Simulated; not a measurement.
# The complex V_O-V_Sn in SnO2 (P4_2/mnm) at charge +1

How does the lattice of SnO2 (P4_2/mnm) respond to V_O-V_Sn at charge +1, and which states lie at the filling edge? The model is a cell of 72 host atoms with 1 O and 1 Sn taken out.

Main program and level: unnamed code; plane-wave PAW DFT, r2SCAN; relaxation and single points of a defect supercell at fixed charge in a uniform background.

## 1. Set-up

The cell holds 70 atoms: 23 Sn and 47 O. Its edges and angles: a = 9.516 Å, b = 9.516 Å, c = 9.602 Å, α = 90.0°, β = 90.0°, γ = 90.0°. It derives from SnO2 (space group P4_2/mnm). Nearest the centre at fractional (0.326, 0.674, 0.500): O28 at 2.31 Å, O27 at 2.31 Å, O34 at 2.31 Å, O33 at 2.31 Å, Sn60 at 2.83 Å, Sn66 at 2.83 Å, O26 at 3.09 Å, O22 at 3.36 Å. The cell carries charge +1.

As a file:

```xyz
70
Lattice="9.5155 0.0000 0.0000 0.0000 9.5155 0.0000 0.0000 0.0000 9.6020" Properties=species:S:1:pos:R:3 pbc="T T T"
Sn    2.3789    2.3789    1.6003
Sn    0.0000    0.0000    0.0000
O     0.9233    3.8345    1.6003
O     3.8345    0.9233    1.6003
O     1.4556    1.4556    0.0000
O     3.3022    3.3022    0.0000
Sn    2.3789    2.3789    4.8010
Sn    0.0000    0.0000    3.2007
O     0.9233    3.8345    4.8010
O     3.8345    0.9233    4.8010
O     1.4556    1.4556    3.2007
O     3.3022    3.3022    3.2007
Sn    2.3789    2.3789    8.0017
Sn    0.0000    0.0000    6.4014
O     0.9233    3.8345    8.0017
O     3.8345    0.9233    8.0017
O     1.4556    1.4556    6.4014
O     3.3022    3.3022    6.4014
Sn    2.3789    7.1366    1.6003
Sn    0.0000    4.7578    0.0000
O     0.9233    8.5922    1.6003
O     3.8345    5.6810    1.6003
O     1.4556    6.2134    0.0000
O     3.3022    8.0599    0.0000
Sn    0.0000    4.7578    3.2007
O     0.9233    8.5922    4.8010
O     1.4556    6.2134    3.2007
O     3.3022    8.0599    3.2007
Sn    2.3789    7.1366    8.0017
Sn    0.0000    4.7578    6.4014
O     0.9233    8.5922    8.0017
O     3.8345    5.6810    8.0017
O     1.4556    6.2134    6.4014
O     3.3022    8.0599    6.4014
Sn    7.1366    2.3789    1.6003
Sn    4.7578    0.0000    0.0000
O     5.6810    3.8345    1.6003
O     8.5922    0.9233    1.6003
O     6.2134    1.4556    0.0000
O     8.0599    3.3022    0.0000
Sn    7.1366    2.3789    4.8010
Sn    4.7578    0.0000    3.2007
O     5.6810    3.8345    4.8010
O     8.5922    0.9233    4.8010
O     6.2134    1.4556    3.2007
O     8.0599    3.3022    3.2007
Sn    7.1366    2.3789    8.0017
Sn    4.7578    0.0000    6.4014
O     5.6810    3.8345    8.0017
O     8.5922    0.9233    8.0017
O     6.2134    1.4556    6.4014
O     8.0599    3.3022    6.4014
Sn    7.1366    7.1366    1.6003
Sn    4.7578    4.7578    0.0000
O     5.6810    8.5922    1.6003
O     8.5922    5.6810    1.6003
O     6.2134    6.2134    0.0000
O     8.0599    8.0599    0.0000
Sn    7.1366    7.1366    4.8010
Sn    4.7578    4.7578    3.2007
O     5.6810    8.5922    4.8010
O     8.5922    5.6810    4.8010
O     6.2134    6.2134    3.2007
O     8.0599    8.0599    3.2007
Sn    7.1366    7.1366    8.0017
Sn    4.7578    4.7578    6.4014
O     5.6810    8.5922    8.0017
O     8.5922    5.6810    8.0017
O     6.2134    6.2134    6.4014
O     8.0599    8.0599    6.4014
```

The host's dielectric constants go in as inputs: (4.60, 4.60, 4.91) for the electrons alone, (13.48, 13.48, 10.42) with the ions, from a response run on this crystal (DFPT, PBEsol) at that run's own cell.

The cell's shortest repeat is 9.5 Å.

The total moment is held at 1 μB.

## 2. Relaxation, r2SCAN

Each atom starts 0.05 Å or so off its site in a random direction: a symmetric start keeps its symmetry, and would miss off-centre moves and Jahn–Teller distortions. Forces are taken at one point at (¼, ¼, ¼). The cell holds 1 electron fewer than the neutral one, with a uniform background that keeps it neutral on the whole. The electron count is odd, so at least one spin is unpaired; this run locks the moment at 1 μB.

The input, qp1_M1.relax/input.yaml:

```yaml
crystal:
  lattice:
    - [4.75775154, 0.0, 0.0]
    - [0.0, 4.75775154, 0.0]
    - [0.0, 0.0, 3.20068146]
  atoms:
    - { symbol: Sn, position: [0.5, 0.5, 0.5] }
    - { symbol: Sn, position: [0.0, 0.0, 0.0] }
    - { symbol: O, position: [0.19405723, 0.80594277, 0.5] }
    - { symbol: O, position: [0.80594277, 0.19405723, 0.5] }
    - { symbol: O, position: [0.30594277, 0.30594277, 0.0] }
    - { symbol: O, position: [0.69405723, 0.69405723, 0.0] }
  supercell: [2, 2, 3]
  defects: [{ vacancy: 27 }, { vacancy: 24 }]
total_charge: 1
basis:
  ecutwfc: 500
  xc_grid: 2
hamiltonian:
  xc: r2scan
  pseudopotentials: { kind: paw, paw: { folder: soft_1 } }
kpoints:
  mp_grid: { grid: [1, 1, 1], shift: [0.25, 0.25, 0.25] }
magnetization:
  spin_polarized: true
  initial_magnetization: 1
  spin_locking: { lock_magnetization: hard }
scf:
  occupations: { method: fixed }
  max_iter: 100
output:
  forces: true
  charged_corrections:
    epsilon: [4.6, 4.6, 4.91]
    static_epsilon: [13.48, 13.48, 10.42]
    defect_position: [0.326486, 0.673514, 0.5]
relax:
  f_tol: 0.02
  max_steps: 80
  random_displacement: { amplitude: 0.05, seed: 4225 }
checkpoint:
  write: "../qp1_M1.relax.run"
  compress: false
  write_wavefunctions: true
  write_every: 100000
```

Run with:

```
> dft run input.yaml --threads 4 --pin off --max-ram 15073MiB --backend cpu --events-out ev --progress --plain --runs-dir out
```

Numbers of over 12 decimals in the logs are rounded to 6 here.

The program printed:

```text
[... repeated set-up lines and file paths are left out, and long positions are rounded to six places ...]
Warning: This run holds its total moment fixed (magnetization.spin_locking.lock_magnetization: hard) and mixes its density by anderson or broyden (scf.mixing.algorithm, typed or taken by auto). [...]
Engine: dft, aarch64-unknown-linux-gnu
Pseudopotentials: kind: paw
Pseudopotential: Sn, paw, valence charge 14, recommended cutoff 500 eV (meta_gga), soft_1/Sn.paw
Pseudopotential: O, paw, valence charge 6, recommended cutoff 500 eV (meta_gga), soft_1/O.paw
Functional definition: r2SCAN
  parameter k0 = 0.174
  parameter k1 = 0.065
  parameter a1 = 4.9479
  exchange = r2scan_x(k0 = k0, k1 = k1, a1 = a1)
  correlation = r2scan_c
Crystal: 70 atoms, lattice volume = 869.415 Å³
Basis set: ecut = 500 eV, 22119 PW (Γ), exchange–correlation on 144×144×144 points (8 copies of the dense FFT grid, shifted against one another)
Bands: 372, of which v1, the nominal top of the filled ones, is band 302 counted from 1 (301 counted from 0)
Symmetry: 1 space group operations
k-points: 1
Non-local potential: Sn, projectors of the file, l = 0: 2, l = 1: 2, l = 2: 2, l = 3: 1
Non-local potential: O, projectors of the file, l = 0: 2, l = 1: 2, l = 2: 1
PAW form: soft (Blöchl's): semilocal exchange-correlation on the pseudo side does not see the compensation charge
PAW frozen core: Sn, regenerated for the run's functional (the file was generated under x = pbe(κ = 0.804, μ = 0.219515), c = pbe(β = 0.066725))
PAW frozen core: O, regenerated for the run's functional (the file was generated under x = pbe(κ = 0.804, μ = 0.219515), c = pbe(β = 0.066725))
PAW one-centre angular grid: Sn, 590 points (default); XC on 160 Gauss nodes
PAW one-centre angular grid: O, 302 points (default); XC on 160 Gauss nodes
Initial density: superposition of atomic densities (chi_scale 0.1, normalization cell, long waves kept (reshape's long-wave potential 0.34 eV rms))
Starting moments: Σ|m| = 1 μB on 70 of 70 sites
Initial wavefunctions: pseudopotential atomic-orbital guess
Functional: x = r2scan, c = r2scan; τ floored in thin density (d = 2e-4 eV/Å³)
SCF iter   1: F=—  HF=-165624.269500 eV  |F-HF|=—  |Δ(HF+E_count)|=         —  Δρ=4.94e-2 (↑4.52e-2 ↓4.94e-2)  dr2=7.60e1  dr2_τ=1.67e0  dr2_m=3.80e-1  M=1.000 μB ∫|m|=1.081 μB  β_m=1.20  ethr=3.10e-3  ⟨swp⟩=4.0  Hψ=2378  notcnv=0  defer=136
preconditioner: auto → Resta (q_TF=auto, 2.567 Å⁻¹)  ε∞=3.2  [insulator: Δε(μ)=0.167 eV  Ē_g=20.780 eV  n_scr=250 (ndim 8)  ℏωp=30.9 eV  f_vac=0.012  ε∞_Penn≈3.2]
spin=Collinear: Resta preconditioning applied to the charge; magnetization (m = ρ↑ − ρ↓) channel mixes plain (no charge-response kernel on spin).
SCF iter   2: F=—  HF=-165620.593629 eV  |F-HF|=—  |Δ(HF+E_count)|=    3.68e0  Δρ=3.80e-2 (↑3.23e-2 ↓3.80e-2)  dr2=3.83e1  dr2_τ=6.99e-1  dr2_m=5.11e-1  M=1.000 μB ∫|m|=1.297 μB  β_m=1.20  ethr=3.10e-3  ⟨swp⟩=2.0  Hψ=1292  notcnv=0  defer=135  κ⁻¹=1.0e0(r=1)
SCF iter   3: F=—  HF=-165618.904874 eV  |F-HF|=—  |Δ(HF+E_count)|=    1.69e0  Δρ=3.12e-2 (↑2.69e-2 ↓3.12e-2)  dr2=3.02e1  dr2_τ=2.65e-1  dr2_m=6.32e-1  M=1.000 μB ∫|m|=2.115 μB  β_m=1.20  ethr=3.10e-3  ⟨swp⟩=2.0  Hψ=989  notcnv=0  defer=137  κ⁻¹=2.6e-1(r=2)
SCF iter   4: F=—  HF=-165617.848130 eV  |F-HF|=—  |Δ(HF+E_count)|=    1.06e0  Δρ=2.25e-2 (↑2.17e-2 ↓2.25e-2)  dr2=1.30e1  dr2_τ=1.46e-1  dr2_m=3.94e-1  M=1.000 μB ∫|m|=2.021 μB  β_m=1.20  ethr=3.10e-3  ⟨swp⟩=2.0  Hψ=811  notcnv=0  defer=137  κ⁻¹=5.0e-2(r=3)
SCF iter   5: F=—  HF=-165619.075380 eV  |F-HF|=—  |Δ(HF+E_count)|=    1.23e0  Δρ=3.05e-2 (↑2.58e-2 ↓3.05e-2)  dr2=3.23e1  dr2_τ=4.00e-1  dr2_m=8.38e-1  M=1.000 μB ∫|m|=1.465 μB  β_m=1.20  ethr=2.15e-3  ⟨swp⟩=3.0  Hψ=906  notcnv=0  defer=137  κ⁻¹=3.3e-2(r=4)
SCF iter   6: F=—  HF=-165618.257906 eV  |F-HF|=—  |Δ(HF+E_count)|=   8.17e-1  Δρ=1.25e-2 (↑1.25e-2 ↓1.13e-2)  dr2=2.52e0  dr2_τ=4.62e-2  dr2_m=2.85e-1  M=1.000 μB ∫|m|=2.691 μB  β_m=1.20  ethr=2.15e-3  ⟨swp⟩=2.5  Hψ=961  notcnv=0  defer=137  κ⁻¹=6.5e-3(r=5)
SCF iter   7: F=—  HF=-165618.424574 eV  |F-HF|=—  |Δ(HF+E_count)|=   1.67e-1  Δρ=8.58e-3 (↑8.58e-3 ↓8.45e-3)  dr2=1.11e0  dr2_τ=2.72e-2  dr2_m=1.15e-1  M=1.000 μB ∫|m|=3.089 μB  β_m=1.20  ethr=4.18e-4  ⟨swp⟩=2.0  Hψ=900  notcnv=0  defer=137  κ⁻¹=5.5e-3(r=6)
SCF iter   8: F=—  HF=-165618.576031 eV  |F-HF|=—  |Δ(HF+E_count)|=   1.51e-1  Δρ=1.17e-2 (↑4.92e-3 ↓1.17e-2)  dr2=2.17e0  dr2_τ=3.72e-2  dr2_m=2.21e-1  M=1.000 μB ∫|m|=3.269 μB  β_m=1.20  ethr=1.84e-4  ⟨swp⟩=3.0  Hψ=1118  notcnv=0  defer=137  κ⁻¹=1.7e-3(r=7)
SCF iter   9: F=—  HF=-165618.738404 eV  |F-HF|=—  |Δ(HF+E_count)|=   1.62e-1  Δρ=1.50e-2 (↑5.35e-3 ↓1.50e-2)  dr2=5.04e0  dr2_τ=5.99e-2  dr2_m=2.68e-1  M=1.000 μB ∫|m|=3.373 μB  β_m=1.20  ethr=1.84e-4  ⟨swp⟩=2.5  Hψ=931  notcnv=0  defer=137  κ⁻¹=7.2e-4(r=8)
SCF iter  10: F=—  HF=-165618.598181 eV  |F-HF|=—  |Δ(HF+E_count)|=   1.40e-1  Δρ=1.06e-2 (↑6.30e-3 ↓1.06e-2)  dr2=1.76e0  dr2_τ=2.62e-2  dr2_m=2.41e-1  M=1.000 μB ∫|m|=3.399 μB  β_m=1.20  ethr=1.84e-4  ⟨swp⟩=2.5  Hψ=944  notcnv=0  defer=137  κ⁻¹=4.6e-4(r=8)
SCF iter  11: F=—  HF=-165618.661197 eV  |F-HF|=—  |Δ(HF+E_count)|=   6.30e-2  Δρ=7.20e-3 (↑3.95e-3 ↓7.20e-3)  dr2=6.74e-1  dr2_τ=1.11e-2  dr2_m=1.06e-1  M=1.000 μB ∫|m|=3.353 μB  β_m=1.20  ethr=1.84e-4  ⟨swp⟩=2.0  Hψ=852  notcnv=0  defer=136  κ⁻¹=1.8e-4(r=8)
SCF iter  12: F=—  HF=-165618.744082 eV  |F-HF|=—  |Δ(HF+E_count)|=   8.29e-2  Δρ=4.24e-3 (↑2.39e-3 ↓4.24e-3)  dr2=2.29e-1  dr2_τ=3.11e-3  dr2_m=2.96e-2  M=1.000 μB ∫|m|=3.368 μB  β_m=1.20  ethr=1.12e-4  ⟨swp⟩=2.5  Hψ=1033  notcnv=0  defer=137  κ⁻¹=7.5e-5(r=8)
SCF iter  13: F=—  HF=-165618.785748 eV  |F-HF|=—  |Δ(HF+E_count)|=   4.17e-2  Δρ=1.82e-3 (↑1.82e-3 ↓1.66e-3)  dr2=5.64e-2  dr2_τ=6.06e-4  dr2_m=2.87e-3  M=1.000 μB ∫|m|=3.382 μB  β_m=1.20  ethr=3.80e-5  ⟨swp⟩=2.5  Hψ=963  notcnv=0  defer=137  κ⁻¹=1.6e-4(r=8)
SCF iter  14: F=—  HF=-165618.811688 eV  |F-HF|=—  |Δ(HF+E_count)|=   2.59e-2  Δρ=2.00e-3 (↑2.00e-3 ↓1.25e-3)  dr2=5.37e-2  dr2_τ=8.34e-4  dr2_m=8.11e-3  M=1.000 μB ∫|m|=3.382 μB  β_m=1.20  ethr=9.35e-6  ⟨swp⟩=3.0  Hψ=966  notcnv=0  defer=137  κ⁻¹=5.8e-4(r=8)
SCF iter  15: F=—  HF=-165618.817183 eV  |F-HF|=—  |Δ(HF+E_count)|=   5.49e-3  Δρ=2.07e-3 (↑1.81e-3 ↓2.07e-3)  dr2=8.79e-2  dr2_τ=1.22e-3  dr2_m=1.10e-2  M=1.000 μB ∫|m|=3.391 μB  β_m=1.20  ethr=8.91e-6  ⟨swp⟩=2.0  Hψ=755  notcnv=0  defer=137  κ⁻¹=1.1e-4(r=8)
[...]
SCF iter   4: F=—  HF=-165621.924657 eV  |F-HF|=—  |Δ(HF+E_count)|=   1.70e-5  Δρ=5.57e-5 (↑4.92e-5 ↓5.57e-5)  dr2=3.81e-5  dr2_τ=1.02e-6  dr2_m=2.70e-6  M=1.000 μB ∫|m|=3.302 μB  β_m=1.20  ethr=4.66e-8  ⟨swp⟩=2.0  Hψ=940  notcnv=0  defer=132  κ⁻¹=3.2e-2(r=3)
SCF iter   5: F=—  HF=-165621.925745 eV  |F-HF|=—  |Δ(HF+E_count)|=   1.09e-3  Δρ=3.54e-5 (↑3.20e-5 ↓3.54e-5)  dr2=1.81e-5  dr2_τ=3.51e-7  dr2_m=3.68e-7  M=1.000 μB ∫|m|=3.302 μB  β_m=1.20  ethr=6.31e-9  ⟨swp⟩=2.0  Hψ=1027  notcnv=0  defer=132  κ⁻¹=2.8e-3(r=4)
SCF iter   6: F=—  HF=-165621.925751 eV  |F-HF|=—  |Δ(HF+E_count)|=   6.08e-6  Δρ=3.97e-5 (↑1.37e-5 ↓3.97e-5)  dr2=1.89e-5  dr2_τ=4.29e-7  dr2_m=2.95e-6  M=1.000 μB ∫|m|=3.303 μB  β_m=1.20  ethr=3.00e-9  ⟨swp⟩=2.0  Hψ=1196  notcnv=0  defer=132  κ⁻¹=1.0e-3(r=5)
SCF iter   7: F=—  HF=-165621.925752 eV  |F-HF|=—  |Δ(HF+E_count)|=   9.23e-7  Δρ=3.21e-5 (↑9.54e-6 ↓3.21e-5)  dr2=1.35e-5  dr2_τ=2.42e-7  dr2_m=1.83e-6  M=1.000 μB ∫|m|=3.303 μB  β_m=1.20  ethr=3.00e-9  ⟨swp⟩=2.0  Hψ=914  notcnv=0  defer=132  κ⁻¹=3.7e-4(r=6)
SCF iter   8: F=—  HF=-165621.925752 eV  |F-HF|=—  |Δ(HF+E_count)|=   4.63e-7  Δρ=7.70e-6 (↑6.18e-6 ↓7.70e-6)  dr2=1.32e-6  dr2_τ=1.35e-8  dr2_m=4.62e-8  M=1.000 μB ∫|m|=3.303 μB  β_m=1.20  ethr=2.24e-9  ⟨swp⟩=2.0  Hψ=928  notcnv=0  defer=132  κ⁻¹=6.4e-5(r=7)
SCF iter   9: F=—  HF=-165621.925752 eV  |F-HF|=—  |Δ(HF+E_count)|=   3.01e-7  Δρ=2.97e-6 (↑2.73e-6 ↓2.97e-6)  dr2=2.11e-7  dr2_τ=2.22e-9  dr2_m=5.02e-9  M=1.000 μB ∫|m|=3.303 μB  β_m=1.20  ethr=2.19e-10  ⟨swp⟩=2.0  Hψ=1027  notcnv=0  defer=132  κ⁻¹=3.1e-5(r=8)
SCF iter  10: F=-165621.925752 eV  HF=-165621.925752 eV  |F-HF|=2.38e-8  |Δ(HF+E_count)|=   2.35e-8  Δρ=1.21e-6 (↑1.03e-6 ↓1.21e-6)  dr2=2.43e-8  dr2_τ=5.47e-10  dr2_m=1.50e-9  M=1.000 μB ∫|m|=3.303 μB  ethr=1.66e-11  ⟨swp⟩=4.0  Hψ=2123  notcnv=0
SCF 12 converged in 10 iterations: F = -165621.925752 eV  dr2 = 2.43e-8
relax step  12: F+E_penalty+E_count = -165621.92575238 eV  Δ(F+E_penalty+E_count) = -1.363e-4 eV  max|allowed force component| = 9.406e-3 eV/Å  Δτ_max = 0.0027 Å  (10 SCF iters, accepted)
NSCF: frozen V_eff on 1 k-points
the band table was solved once a step of the walk had ended and its energy, with any forces and stress, was formed, with the checks that follow a solve (3298 applications of the Hamiltonian). They found nothing against the state; [...]
iter 1 solved again at ethr=4.08e-12 eV; its pass at ethr=3.10e-3 eV (dr2=2.46e-8 eV) is discarded
SCF iter   1: F=—  HF=-165621.925752 eV  |F-HF|=—  |Δ(HF+E_count)|=         —  Δρ=1.21e-6 (↑1.03e-6 ↓1.21e-6)  dr2=2.43e-8  dr2_τ=5.46e-10  dr2_m=1.50e-9  M=1.000 μB ∫|m|=3.303 μB  β_m=1.20  ethr=4.08e-12  ⟨swp⟩=1.0  Hψ=2066  notcnv=0
SCF iter   2: F=-165621.925752 eV  HF=-165621.925752 eV  |F-HF|=1.45e-8  |Δ(HF+E_count)|=   1.50e-8  Δρ=9.07e-7 (↑8.09e-7 ↓9.07e-7)  dr2=1.55e-8  dr2_τ=1.75e-10  dr2_m=2.22e-10  M=1.000 μB ∫|m|=3.303 μB  ethr=4.03e-12  ⟨swp⟩=2.5  Hψ=1496  notcnv=0
SCF 13 converged in 2 iterations: F = -165621.925752 eV  dr2 = 1.55e-8
NSCF: frozen V_eff on 1 k-points
the band table was solved once a step of the walk had ended and its energy, with any forces and stress, was formed, with the checks that follow a solve (2352 applications of the Hamiltonian). They found nothing against the state; [...]
SCF converged after 2 iterations
Stability not checked: this state was not tested for a lower state beside it, because the mixer in use, unlike msr1, does not test its closes by its own steps (another_mixer; see scf.mixing.algorithm and scf.lower_state_search)
Magnetization: 1.0000 μB (302.0000 up, 301.0000 down)
Absolute magnetization: 3.3094 μB (∫|ρ↑−ρ↓|, with the PAW one-centre terms)
Spin contamination: 1.0181 ħ² per cell (⟨S²⟩ above its minimum at these occupations)
Per-site moments (μB) at R_I (Å): [(8.106381522285085e-6, 0.841495), (-0.00010988, 0.847264), (0.015705, 0.841495), [... 67 left out ...]
Free energy (F): -165621.925752 eV
Harris-Foulkes:  -165621.925752 eV  (|F-HF|=1.45e-8)
Internal energy: -165621.925752 eV  (E = F + TS)
E sigma→0 (E₀):  -165621.925752 eV
Fermi energy:    8.555101 (↑ 8.210942, ↓ 8.555101) eV
--- Per-component energies (eV) ---
  E_band       = -2200.747104
  E_kinetic    = 11880.319218
  E_local      = -39871.855305  (includes V_loc(G=0)·N_el)
  E_nonlocal   = 5776.927514
  E_hartree    = 18123.786207
  E_xc         = -5951.826977
  E_vxc        = -6701.054254  (∫ρ·V_xc dr)
  E_paw        = -108950.253934  (= ΣΔE_a)
  E_vpaw       = -9954.464265  (= ΣTr[D̂ρ^β])
  E_aug_tail   = 0.014680  (compensation charges beyond the density's cutoff)
  E_vtau       = 421.792887  (kinetic-family band-sum trace: ∫τ·v_τ [+ j·A + Jᵃ·Aᵃ] dr)
  E_ewald      = -46644.448310
  E_core_change = 15.411155  (= ΣΔE_core)
  E_smearing   = -0.000000  (= −TS)
  E_closure    = 0.000000  (closes the sum)
  E_deformation_potential = 17.036087  (in the stress; not in F)
  Σ components = -165621.925752   (vs F -165621.925752, Δ=0.00e0)
--- Forces (eV/Å), atoms counted from 1 ---
  atom   1  Sn     0.00083311     0.00010902     0.00106680
  atom   2  Sn     0.00054258    -0.00144007    -0.00114949
  [... 19 atoms left out ...]
  atom  22  O      0.00011767    -0.00125892     0.00030749
  [... 3 atoms left out ...]
  atom  26  O      0.00505450    -0.00449084    -0.00160713
  atom  27  O     -0.00093458     0.00163912     0.00154734
  atom  28  O      0.00061197    -0.00029845    -0.00105337
  atom  29  Sn    -0.00223955     0.00392338     0.00248605
  [... 2 atoms left out ...]
  atom  32  O      0.00228292    -0.00167681    -0.00060320
  atom  33  O     -0.00045865    -0.00332114    -0.00151745
  atom  34  O     -0.00024789    -0.00026591    -0.00060803
  [... 25 atoms left out ...]
  atom  60  Sn    -0.00232317     0.00171521    -0.00107134
  [... 5 atoms left out ...]
  atom  66  Sn    -0.00416474     0.00369841    -0.00095625
  [... 4 atoms left out ...]
  max |Σ_I F_I| component: 1.03e-3 eV/Å
--- Charged-cell corrections in eV (Makov–Payne, q = +1.000 e, ε = [13.480, 13.480, 10.420]) ---
  F (periodic)     = -165621.925752  (uncorrected; the corrections below are reported, never added to it)
  E_corr1          = +0.171879  (monopole, q²α_M/2ε̄L, of the cell on which ε is isotropic)
  F Makov-Payne    = -165621.753873  (F + E_corr1; no measured alignment; for a localised charge, not one spread in a band: unchecked)
  no potential alignment in this run, which stands beside a crystal: run the host's input off dft write-host-input, and read the two finished runs by dft place-levels (neither reads a slab, a wire or a sheet, whose cell leaves a vacuum)
--- Band table (eV) ---
  k-point 0 ↑: bands = ["-13.6770", "-13.5279", "-13.4806", "-13.3380", [... 364 left out ...] "20.1554", "20.1848", "20.2525", "20.3021"]
  k-point 0 ↓: bands = ["-13.6762", "-13.5274", "-13.4804", "-13.3367", [... 364 left out ...] "20.1635", "20.1932", "20.2779", "20.3086"]
--- Relaxed structure (12 steps of the walk, 11 accepted, 0 SCFs on fresh bases) ---
  F+E_penalty+E_count = -165621.92575238 eV   max|allowed force component| = 9.406e-3 eV/Å
  atoms:
    - { symbol: Sn, position: [0.246246, 0.252237, 0.166878] }
    - { symbol: Sn, position: [0.000926, -0.001083, 0.000471] }
    [... 19 atoms left out ...]
    - { symbol: O, position: [0.402866, 0.593672, 0.168504] }
    [... 3 atoms left out ...]
    - { symbol: O, position: [0.109353, 0.909221, 0.500297] }
    - { symbol: O, position: [0.151756, 0.652910, 0.330574] }
    - { symbol: O, position: [0.373022, 0.834332, 0.321786] }
    - { symbol: Sn, position: [0.243106, 0.743796, 0.831522] }
    [... 2 atoms left out ...]
    - { symbol: O, position: [0.402769, 0.593576, 0.832524] }
    - { symbol: O, position: [0.151104, 0.653517, 0.670425] }
    - { symbol: O, position: [0.374112, 0.833964, 0.679926] }
    [... 25 atoms left out ...]
    - { symbol: Sn, position: [0.508402, 0.490321, 0.320727] }
    [... 5 atoms left out ...]
    - { symbol: Sn, position: [0.508537, 0.490317, 0.680357] }
    [... 4 atoms left out ...]
```

The job ended after 14 min (4 threads of Arm Neoverse V2, shared host; peak memory 4.7 GiB; 54 min of CPU time).

(Part 1 of 2 ends here.)

[Logs are printed without paths, hosts, clocks, repeated set-up lines and the standing remarks that a program may print on its own settings, such as how far it seeks lower states.]

[Hosts, paths, dates, database ids (printed as entryN), source tags and the programs' standing remarks are cut or masked in the printed files.]

[A defect's name tells the site on which it was built; relaxed atoms can leave that site.]

[For some hosts the program warned that the k-mesh of the response run may be too coarse for force constants and the static dielectric constant; such warnings are not shown here.]
